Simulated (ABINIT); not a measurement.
# AlP (P6_3mc): G0W0 with ABINIT, start to end, part 3 of 3

Aim: the G0W0 gap of AlP (P6_3mc) on LDA, step by step.

ABINIT 10.8.3; LDA and many-body steps on it, plane waves. Known limits of the many-body steps: not at the basis limit; coarse k mesh.

So far. Step 4 (Empty states on the mesh, 3×3×2 mesh, 63 bands): On this mesh the gap is 2.102 eV. The earlier step found 1.808 eV, so this mesh misses an edge. Step 5 (Screening, 3×3×2 mesh, 55 bands, screening to 87.1 eV): Local fields lower ε∞ by 13 %. On a Γ-centred mesh this coarse the value itself is usually too large, while a short band sum pulls it down.

## Step 6: Self-energy, 3×3×2 mesh, 55 bands, screening to 87.1 eV

The self-energy is evaluated for the states that the input lists, and the levels follow from it, in one-shot runs by the linearised quasiparticle equation.

This step: G0W0 on LDA, plane waves, norm-conserving pseudopotentials.

Contents of run.abi:

```
acell 3*1.0 Angstrom
rprim 
  3.863482788917 0.000000000021 0.000000000000
  -1.931741394477 3.345874242275 0.000000000000
  0.000000000000 0.000000000000 6.341443150000
ntypat 2
znucl 13 15
natom 4
typat 1 1 2 2
xred 
  0.333333333333 0.666666666667 0.000069000000
  0.666666666667 0.333333333333 0.500069000000
  0.333333333333 0.666666666667 0.374931000000
  0.666666666667 0.333333333333 0.874931000000
pp_dirpath "pseudos"
pseudos "Al.upf, P.upf"
ecut 18
ngkpt 3 3 2
nshiftk 1
shiftk 0 0 0
kptopt 1
chksymbreak 0
istwfk *1
occopt 1
irdwfk 1
optdriver 4
nband 55
gwcalctyp 0
ecutsigx 18
symsigma 1
nkptgw 2
kptgw 
  0.0000000000 0.0000000000 0.0000000000
  0.3333333333 0.3333333333 0.0000000000
bdgw 
  7 10
  6 11
ecuteps 3.2
irdscr 1
ppmodel 1
indata_prefix "in"
outdata_prefix "out"
tmpdata_prefix "tmp"
```

Run with:

```console
OMP_NUM_THREADS=1 mpirun -n 4 abinit run.abi > log
```

Numbers of over 12 decimals in the logs are rounded to 6 here.

Output:

```text
.Version 10.8.3 of ABINIT. v10.8.2 released Aug 2026.

 Symmetries : space group P6_3 m c (#186); Bravais hP (primitive hexag.)
[... echo of the input left out ...]
== DATASET  1 ==================================================================
-   mpi_nproc: 4, omp_nthreads: 1 (-1 if OMP is not activated)

--- !DatasetInfo
iteration_state: {dtset: 1, }
dimensions: {natom: 4, nkpt: 6, mband: 55, nsppol: 1, nspinor: 1, nspden: 1, mpw: 2040, }
cutoff_energies: {ecut:  18.0, pawecutdg:  -1.0, }
electrons: {nelect:   1.60000000E+01, charge:   0.00000000E+00, occopt:   1.00000000E+00, tsmear:   1.00000000E-02, }

 SIGMA: Calculation of the GW corrections

 Based on a program developped by R.W. Godby, V. Olevano, G. Onida, and L. Reining.
 Incorporated in ABINIT by V. Olevano, G.-M. Rignanese, and M. Torrent.
.Using double precision arithmetic ; gwpc =  8

[... cell and pseudopotentials left out ...]
--------------------------------------------------------------------------------

 ==== K-mesh for the wavefunctions ====
 Number of points in the irreducible wedge :     6
[... list of points left out ...]
 Together with 12 symmetry operations and time-reversal symmetry
 yields    18 points in the full Brillouin Zone.

 ==== Q-mesh for screening function ====
 Number of points in the irreducible wedge :     6
[... list of points left out ...]
 Together with 12 symmetry operations and time-reversal symmetry
 yields    18 points in the full Brillouin Zone.

 vcoul_init : cutoff-mode = AUXILIARY_FUNCTION
 q-points for optical limit:   1
     1)      0.000010    0.000020    0.000030
 setmesh: FFT mesh size selected  =    27x   27x   48
          total number of points  =        34992

 Number of electrons calculated from density =   16.0000; Expected =   16.0000
 average of density, n =  0.028923
 r_s =    2.0209
 omega_plasma =   16.4051 [eV]

 === KS Band Gaps ===
  >>>> For spin  1
   Minimum direct gap =   2.2566 [eV], located at k-point      :   0.0000  0.0000  0.0000
   Fundamental gap    =   2.1020 [eV], Top of valence bands at :   0.0000  0.0000  0.0000
                                       Bottom of conduction at :   0.3333  0.3333  0.0000
 SIGMA fundamental parameters:
 PLASMON POLE MODEL  1
 number of plane-waves for SigmaX                 1985
 number of plane-waves for SigmaC and W            135
 number of plane-waves for wavefunctions          1985
 number of bands                                    55
 number of independent spin polarizations            1
 number of spinorial components                      1
 number of k-points in IBZ                           6
 number of q-points in IBZ                           6
 number of symmetry operations                      12
 number of k-points in BZ                           18
 number of q-points in BZ                           18
 number of frequencies for dSigma/dE                 9
 frequency step for dSigma/dE [eV]                0.25
 number of omega for Sigma on real axis              0
 max omega for Sigma on real axis  [eV]           0.00
 zcut for avoiding poles [eV]                     0.10

 EPSILON^-1 parameters (SCR file):
 dimension of the eps^-1 matrix on file            135
 dimension of the eps^-1 matrix used               135
 number of plane-waves for wavefunctions          1985
 number of bands                                    55
 number of q-points in IBZ                           6
 number of frequencies                               2
 number of real frequencies                          1
 number of imag frequencies                          1

 matrix elements of self-energy operator (all in [eV])

 Perturbative Calculation

--- !SelfEnergy_ee
iteration_state: {dtset: 1, }
kpoint     : [   0.000,    0.000,    0.000, ]
spin       : 1
KS_gap     :    2.257
QP_gap     :    3.154
Delta_QP_KS:    0.897
data: !SigmaeeData |
     Band     E0 <VxcDFT>   SigX SigC(E0)      Z dSigC/dE  Sig(E)    E-E0       E
        7   4.125 -11.863 -14.118   2.024   0.772  -0.296 -12.041  -0.178   3.947
        8   4.125 -11.863 -14.118   2.024   0.772  -0.296 -12.041  -0.178   3.947
        9   6.382  -9.607  -5.102  -3.593   0.788  -0.269  -8.888   0.719   7.101
       10   7.173 -10.176  -5.506  -3.753   0.785  -0.275  -9.456   0.720   7.893

--- !SelfEnergy_ee
iteration_state: {dtset: 1, }
kpoint     : [   0.333,    0.333,    0.000, ]
spin       : 1
KS_gap     :    4.560
QP_gap     :    5.430
Delta_QP_KS:    0.870
data: !SigmaeeData |
     Band     E0 <VxcDFT>   SigX SigC(E0)      Z dSigC/dE  Sig(E)    E-E0       E
        6   1.501 -10.566 -13.352   2.440   0.762  -0.313 -10.829  -0.264   1.237
        7   1.501 -10.566 -13.352   2.440   0.762  -0.313 -10.829  -0.264   1.237
        8   1.667 -10.640 -13.428   2.393   0.762  -0.313 -10.941  -0.302   1.366
        9   6.227  -8.291  -4.201  -3.380   0.800  -0.250  -7.722   0.568   6.796
       10  10.133 -10.702  -5.455  -4.167   0.767  -0.304  -9.874   0.828  10.961
       11  10.133 -10.702  -5.455  -4.167   0.767  -0.304  -9.874   0.828  10.961

== END DATASET(S) ==============================================================
================================================================================

 -outvars: echo values of variables after computation  --------
           etotal      0.0000000000E+00
            nband          55
             nkpt           6
          spgroup         186
 [... the other variables as echoed above ...]

 Calculation completed.
```

Run time: 3.3 s. Hardware: 4 MPI ranks of Arm Neoverse V1, shared host; peak memory 0.34 GiB.

This step gave:

- G0W0 gap on the points computed: 2.849 eV
- starting gap on the mesh: 2.102 eV
- k of the valence top: 0, 0, 0
- k of the conduction bottom: 0.3333, 0.3333, 0
- Z at the valence top: 0.772
- Z at the conduction bottom: 0.8
- least direct G0W0 gap on the computed points: 3.154 eV

The gap on the mesh goes from 2.10 eV to 2.85 eV, a correction of +0.75 eV. The start differs from the 1.81 eV found before because the two sample other k points.

Limits: finite bands, cutoff and mesh; coarse k mesh. v1 is the top filled band, c1 the lowest empty one. The levels before and after the correction (eV, zero at the valence-band top of each column):

```
           conduction bottom  valence top
Kohn-Sham               2.10         0.00
     G0W0               2.85         0.00
```

```
                           level  energy (eV)
Kohn-Sham                Γ v2-v1        0.000
Kohn-Sham                   Γ c1        2.257
Kohn-Sham                   Γ c2        3.048
Kohn-Sham  (0.333 0.333 0) v3-v2       -2.624
Kohn-Sham     (0.333 0.333 0) v1       -2.458
Kohn-Sham     (0.333 0.333 0) c1        2.102
Kohn-Sham  (0.333 0.333 0) c2-c3        6.008
     G0W0                Γ v2-v1        0.000
     G0W0                   Γ c1        3.154
     G0W0                   Γ c2        3.946
     G0W0  (0.333 0.333 0) v3-v2       -2.710
     G0W0     (0.333 0.333 0) v1       -2.581
     G0W0     (0.333 0.333 0) c1        2.849
     G0W0  (0.333 0.333 0) c2-c3        7.014
```

## Step 7: Where the time went

Times are wall times on 4 MPI ranks of Arm Neoverse V1, shared host, good to a factor of about two.

```
                          step   time  share  memory (GiB)
                  ground state  8.2 s   18 %          0.27
bands along the symmetry lines   12 s   27 %          0.27
      empty states on the mesh   18 s   39 %           1.1
                     screening    4 s    9 %          0.35
                   self-energy  3.3 s    7 %          0.34
```

## Step 8: What came out

```
LDA gap                              : 1.81 eV, indirect
G0W0 gap on the mesh                 : 2.85 eV
G0W0 gap over the zone (rigid shift) : 2.55 eV
GW settings                          : 3×3×2 mesh, 55 bands, screening to 87.1 eV, Godby-Needs plasmon pole
known limits                         : not at the basis limit; coarse k mesh
```

What this shows: G0W0 moves the gap on the mesh from 2.10 eV to 2.85 eV (+0.75 eV), with Z of 0.77 and 0.80 at the edges. The mesh misses the band edges by 0.29 eV in all; a rigid shift gives 2.55 eV for the zone. Local fields lower the RPA ε∞ on this mesh from 13.58 to 11.86; a Γ-centred mesh this coarse tends to raise both, most where the direct gap is narrow, while a short band sum lowers them. Only 2 of the mesh's irreducible points were corrected, so a valley elsewhere could overtake. Bands and cutoff are finite, so the gap is not at the basis limit. The miss can reach some tenths of an eV and take either sign; the mesh is an error of its own. In the G0W0 run levels were corrected at 2 k points alone, so a gap called «on the mesh» is the least over those, and an edge elsewhere would be missed. A denser mesh or path gives a starting gap of 1.81 eV: the GW mesh misses a band edge, so its gaps are not the fundamental one. The 3×3×2 mesh is coarse for this cell, which bears on the long-range parts of exchange and screening.

[Paths, hosts, dates, memory and timing lines, banners, echoed tables and standing remarks are left out of the program output.]

[Logs are printed without paths, hosts, clocks, repeated set-up lines and the standing remarks that a program may print on its own settings, such as how far it seeks lower states.]

[Runs of the session that timed out or met a known fault of the program may be left out.]

[Hosts, paths, dates, database ids (printed as entryN), source tags and the programs' standing remarks are cut or masked in the printed files.]

[G0W0 gaps are taken among the corrected bands and points alone; a level outside them can change the order at an edge.]

[Where the unnamed code stands beside ABINIT at settings called matched, ABINIT's density can come from a denser mesh and the files from another edition; pairs whose starting gaps differed by over 0.03 eV were left out, so agreement reads better than it is.]
